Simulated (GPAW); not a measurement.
# Optical response of VRu, part 2 of 2

Aim: the dielectric function of VRu, and the optical constants that follow from it.

GPAW 26.7.0; DFT, PBE, plane-wave PAW (GPAW data sets), scalar-relativistic, RPA, optical limit.

So far. Step 2 (Ground state): There are states at the Fermi level within the smearing, so the occupations stay smeared and the carriers get a Drude term.

## (4) Dielectric function, RPA

Transitions between filled and empty bands, summed over the zone, give the optical response, so mesh, band count and broadening shape it.

The induced potential is part of this response.

This step: DFT, PBE, plane-wave PAW (GPAW data sets), scalar-relativistic, RPA, optical limit (GPAW 26.7.0).

Contents of df.py:

```python
from gpaw.response.df import DielectricFunction

df = DielectricFunction('full.gpw', frequencies={'type': 'nonlinear', 'domega0': 0.03, 'omega2': 8},
                        ecut=50,
                        eta=0.1,
                        nbands=31,
                        rate=0.1,
                        txt='df.txt')
for direction in ['x', 'z']:
    df.get_dielectric_function(xc='RPA', direction=direction, filename=f'df_{direction}.csv')
```

On the command line:

```console
OMP_NUM_THREADS=1 python df.py
```

Numbers of over 12 decimals in the logs are rounded to 6 here.

Output:

```text
Using integrator: PointIntegrator
NonLinearFrequencyDescriptor(from 0.000 to 105.287 eV, 545 points)
Nonperiodic BCs:  [False False False]
Using integrator: PointIntegrator
NonLinearFrequencyDescriptor(from 0.000 to 105.287 eV, 545 points)
Nonperiodic BCs:  [False False False]
Using integrator: PointIntegrator

Calculating chi0 body with:
    Ground state adapter containing:
    Number of spins: 2
    Number of kpoints: 2744
    Number of irreducible kpoints: 288
    Number of completely occupied states: 12
    Number of partially occupied states: 18

    Linear response parametrization:
    q_c: [0.0, 0.0, 0.0]
    Number of frequency points: 545
    Planewave cutoff: 50.0
    Number of bands: 31
    Number of planewaves: 19
    Broadening (eta): 0.1

Integrating chi0 body.

Symmetries of q_c:
    Direct symmetries (Uq -> q): 16
    Indirect symmetries (TUq -> q): 0
In total 16 allowed symmetries.

288 groups of equivalent kpoints. 89.504373% reduction.

Integral kind: spectral function

Calculating chi0 optical extensions with:
    Ground state adapter containing:
    Number of spins: 2
    Number of kpoints: 2744
    Number of irreducible kpoints: 288
    Number of completely occupied states: 12
    Number of partially occupied states: 18

    Linear response parametrization:
    Number of frequency points: 545
    Planewave cutoff: 50.0
    Number of bands: 31
    Number of planewaves: 19
    Broadening (eta): 0.1
Integrating chi0 head and wings.

Symmetries of q_c:
    Direct symmetries (Uq -> q): 16
    Indirect symmetries (TUq -> q): 0
In total 16 allowed symmetries.

288 groups of equivalent kpoints. 89.504373% reduction.

Integral kind: spectral function wings

Calculating drude chi0 with:
    Number of frequency points:545
    Plasma frequency decay rate: 0.1 eV

    Ground state adapter containing:
    Number of spins: 2
    Number of kpoints: 2744
    Number of irreducible kpoints: 288
    Number of completely occupied states: 12
    Number of partially occupied states: 18

Symmetries of q_c:
    Direct symmetries (Uq -> q): 16
    Indirect symmetries (TUq -> q): 0
In total 16 allowed symmetries.

288 groups of equivalent kpoints. 89.504373% reduction.

Integral kind: intraband
Plasma frequency:
[[5.24+0.j 0.  +0.j 0.  +0.j]
 [0.  +0.j 5.24+0.j 0.  +0.j]
 [0.  +0.j 0.  +0.j 4.99-0.j]]
```

Elapsed: 47 s, on 1 thread of Arm Neoverse V1, shared host; peak memory 0.28 GiB.

Some rows of df_x.csv (energy; Re and Im without local fields; Re and Im with them):

```text
0.000000, 2905.373756, 0.000000, 2905.040415, 0.000000
0.460735, -76.261056, 91.102825, -76.383238, 91.087912
0.943989, -3.838566, 35.177242, -4.069741, 35.299401
1.451455, 12.118198, 34.670303, 11.627749, 34.446043
1.984998, 1.435301, 36.841700, 1.353180, 36.693899
2.546682, 0.441081, 29.326806, 0.246164, 29.153079
3.138794, -6.739004, 25.774973, -6.745708, 25.329673
3.763875, -9.757295, 16.296323, -9.584255, 16.121863
4.424758, -8.766656, 13.512918, -8.471148, 13.386959
5.124608, -7.541550, 7.260109, -7.476539, 7.359933
5.866977, -6.549036, 5.539491, -6.597261, 5.566082
6.655862, -4.484689, 4.127836, -4.499412, 4.118641
7.495775, -3.780756, 2.311363, -3.789349, 2.292144
8.391833, -2.163483, 1.723991, -2.173618, 1.716892
9.349861, -1.086935, 0.924609, -1.106407, 0.924255
10.376517, -0.127947, 1.579486, -0.141403, 1.600214
11.479449, 0.576768, 1.671247, 0.529129, 1.697253
12.667487, 0.359370, 1.911074, 0.315716, 1.916620
13.950874, 0.283975, 1.932506, 0.172039, 1.881033
```

The Im ε has structure finer than the step of the table below, so its rows give means over 0.5 eV, whole bins alone (the curve runs from 0.305 to 15.0 eV). Peaks (eV: height): E ∥ x 1.84: 39.2; E ∥ z 1.84: 41.4.

Sum at mesh points, not converged in k. Table of Im ε by photon energy; means over each step:

```
photon energy (eV)  E ∥ x  E ∥ z
               1.0   35.1   32.1
               1.5   33.8   34.7
               2.0   35.3   40.0
               2.5   29.7   33.2
               3.0   26.5   27.2
               3.5   20.5   21.3
               4.0   14.6   14.3
               4.5   12.6   12.5
               5.0   8.01   9.03
               5.5   6.79   6.83
               6.0   4.95   4.82
               6.5   3.93   4.15
               7.0   3.25   3.02
               7.5   2.26   2.27
               8.0   1.50   1.59
               8.5   1.53   1.15
               9.0   1.09   1.19
               9.5  0.966   1.20
              10.0   1.21   1.08
              10.5   1.44   1.42
              11.0   1.40   1.58
              11.5   1.73   1.88
              12.0   1.82   1.40
              12.5   1.82   1.63
              13.0   1.94   1.70
              13.5   1.79   1.65
              14.0   1.87   1.78
              14.5   1.78   1.86
```

Values under 1 per cm are given as 1; sum at mesh points, not converged in k. The absorption coefficient by photon energy:

```
photon energy (eV)  E ∥ x (1/cm)  E ∥ z (1/cm)
             0.492         4.6e5         4.4e5
             1.010         4.2e5         3.9e5
             1.486         5.3e5         5.0e5
             1.985         8.5e5         8.3e5
             2.508         9.7e5         1.1e6
             3.018         1.2e6         1.3e6
             3.510         1.4e6         1.5e6
             3.980         1.4e6         1.4e6
             4.516         1.6e6         1.6e6
             4.981         1.6e6         1.7e6
             5.515         1.6e6         1.7e6
             6.021         1.6e6         1.6e6
             6.494         1.5e6         1.6e6
             6.985         1.6e6         1.6e6
             7.496         1.5e6         1.5e6
             8.026         1.4e6         1.5e6
             8.516         1.4e6         1.3e6
             9.023         1.2e6         1.1e6
             9.483         9.9e5         1.1e6
            10.026         8.9e5         8.7e5
            10.519         1.0e6         9.2e5
            11.029         9.1e5         1.1e6
            11.479         9.2e5         1.2e6
            12.023         1.1e6         9.9e5
            12.504         1.1e6         1.1e6
            13.000         1.3e6         1.1e6
            13.512         1.2e6         1.1e6
            14.040         1.4e6         1.2e6
            14.493         1.4e6         1.4e6
```

The reflectivity at normal incidence has structure finer than the step of the table below, so its rows give means over 0.5 eV, whole bins alone (the curve runs from 0.305 to 15.0 eV). Peaks (eV: height): E ∥ x 4.84: 67.9, 7.79: 68.8; E ∥ z 7.85: 68.9, 11.79: 26.2.

Sum at mesh points, not converged in k. Reflectivity at normal incidence against photon energy; means over each step:

```
photon energy (eV)  E ∥ x (%)  E ∥ z (%)
               1.0       63.0       60.8
               1.5       58.1       58.0
               2.0       61.2       62.3
               2.5       59.9       62.9
               3.0       62.0       63.1
               3.5       64.5       66.0
               4.0       62.5       63.9
               4.5       64.3       63.4
               5.0       66.2       66.1
               5.5       62.8       66.4
               6.0       66.0       66.5
               6.5       61.9       64.0
               7.0       64.0       66.9
               7.5       66.2       66.3
               8.0       65.0       67.6
               8.5       57.3       65.0
               9.0       55.2       50.1
               9.5       42.5       42.5
              10.0       22.8       30.5
              10.5       21.1       20.6
              11.0       16.3       18.6
              11.5       14.2       20.7
              12.0       17.9       20.5
              12.5       15.9       14.7
              13.0       18.7       17.5
              13.5       17.4       16.0
              14.0       18.4       15.8
              14.5       19.3       18.6
```

The loss function −Im 1/ε at q → 0 has structure finer than the step of the table below, so its rows give means over 0.5 eV, whole bins alone (the curve runs from 0.305 to 15.0 eV). Peaks (eV: height): E ∥ x 9.82: 0.914, 10.66: 0.757; E ∥ z 10.10: 0.927, 11.18: 0.689, 12.02: 0.774, 13.00: 0.637.

Sum at mesh points, not converged in k. The loss function −Im 1/ε at q → 0 by energy loss; means over each step:

```
energy loss (eV)   E ∥ x   E ∥ z
             1.0  0.0279  0.0292
             1.5  0.0265  0.0238
             2.0  0.0282  0.0242
             2.5  0.0336  0.0299
             3.0  0.0362  0.0348
             3.5  0.0400  0.0373
             4.0  0.0518  0.0499
             4.5  0.0522  0.0542
             5.0  0.0607  0.0575
             5.5  0.0756  0.0646
             6.0  0.0772  0.0763
             6.5   0.104  0.0919
             7.0   0.105  0.0946
             7.5   0.114   0.114
             8.0   0.156   0.130
             8.5   0.219   0.185
             9.0   0.309   0.358
             9.5   0.578   0.478
            10.0   0.795   0.742
            10.5   0.687   0.694
            11.0   0.709   0.633
            11.5   0.552   0.524
            12.0   0.548   0.699
            12.5   0.537   0.599
            13.0   0.514   0.587
            13.5   0.554   0.598
            14.0   0.532   0.549
            14.5   0.561   0.538
```

The Im ε, E ∥ x has structure finer than the step of the table below, so its rows give means over 0.5 eV, whole bins alone (the curve runs from 0.305 to 15.0 eV). Peaks (eV: height): without local fields 1.84: 39.4; with local fields 1.84: 39.2.

Sum at mesh points, not converged in k. The Im ε, E ∥ x by photon energy; means over each step:

```
photon energy (eV)  without local fields  with local fields
               1.0                  35.0               35.1
               1.5                  34.0               33.8
               2.0                  35.4               35.3
               2.5                  29.8               29.7
               3.0                  26.9               26.5
               3.5                  20.8               20.5
               4.0                  14.7               14.6
               4.5                  12.6               12.6
               5.0                  7.92               8.01
               5.5                  6.71               6.79
               6.0                  4.94               4.95
               6.5                  3.94               3.93
               7.0                  3.26               3.25
               7.5                  2.28               2.26
               8.0                  1.51               1.50
               8.5                  1.54               1.53
               9.0                  1.09               1.09
               9.5                 0.966              0.966
              10.0                  1.20               1.21
              10.5                  1.42               1.44
              11.0                  1.37               1.40
              11.5                  1.71               1.73
              12.0                  1.82               1.82
              12.5                  1.82               1.82
              13.0                  1.93               1.94
              13.5                  1.79               1.79
              14.0                  1.91               1.87
              14.5                  1.83               1.78
```

Optical constants at common wavelengths, from n + ik = √ε:

```
wavelength (nm)   n x    k x  R (%) x   1/α x   n z    k z  R (%) z    1/α z
           1064  4.26  3.523     57.5   24 nm  4.51  3.080     54.8    27 nm
            633  4.47  4.199     62.4   12 nm  5.00  4.087     62.1    12 nm
            532  3.94  3.804     59.5   11 nm  4.17  4.241     62.7  10.0 nm
            450  3.58  4.006     61.3  8.9 nm  3.51  4.193     63.0   8.5 nm
            308  2.01  3.500     62.3  7.0 nm  1.97  3.487     62.5   7.0 nm
            248  1.23  3.117     66.5  6.3 nm  1.34  3.251     66.6   6.1 nm
            193  0.82  2.322     62.4  6.6 nm  0.86  2.438     63.3   6.3 nm
```

A polished face would reflect 62 % of daylight and look light grey (CIE x = 0.313, y = 0.328 under D65).

## (5) Results

At this level (PBE, RPA) VRu is a metal. The mesh is too coarse to trust the carriers' weight, the reflectivity or the colour to better than tens of per cent. A polished face would reflect 62 % of daylight and look light grey (CIE x = 0.313, y = 0.328 under D65). The carriers' damping of 0.1 eV is typed, not computed; it shapes the response at the lowest energies. The magnetic state comes from one start and need not be the lowest. In this version of GPAW the matrix elements of the optical limit are incomplete, which can lower ε − 1 by up to a tenth where first-row anions or d states rule, and shift it by more in d metals. GPAW's carrier term has the form −ωp²/(ω + i·rate)², which damps like twice the rate and fails at low energy, so the curves leave the lowest energies out. The sum runs over mesh points 0.15 Å⁻¹ apart with no interpolation, so peaks are partly noise of the mesh, and the Drude plasma energy, a sum over the Fermi surface, isn't converged.

[Machine, clock and banner lines and Python warnings are left out of the logs.]

[Logs are printed without paths, hosts, clocks, repeated set-up lines and the standing remarks that a program may print on its own settings, such as how far it seeks lower states.]

[Hosts, paths, dates, database ids (printed as entryN), source tags and the programs' standing remarks are cut or masked in the printed files.]
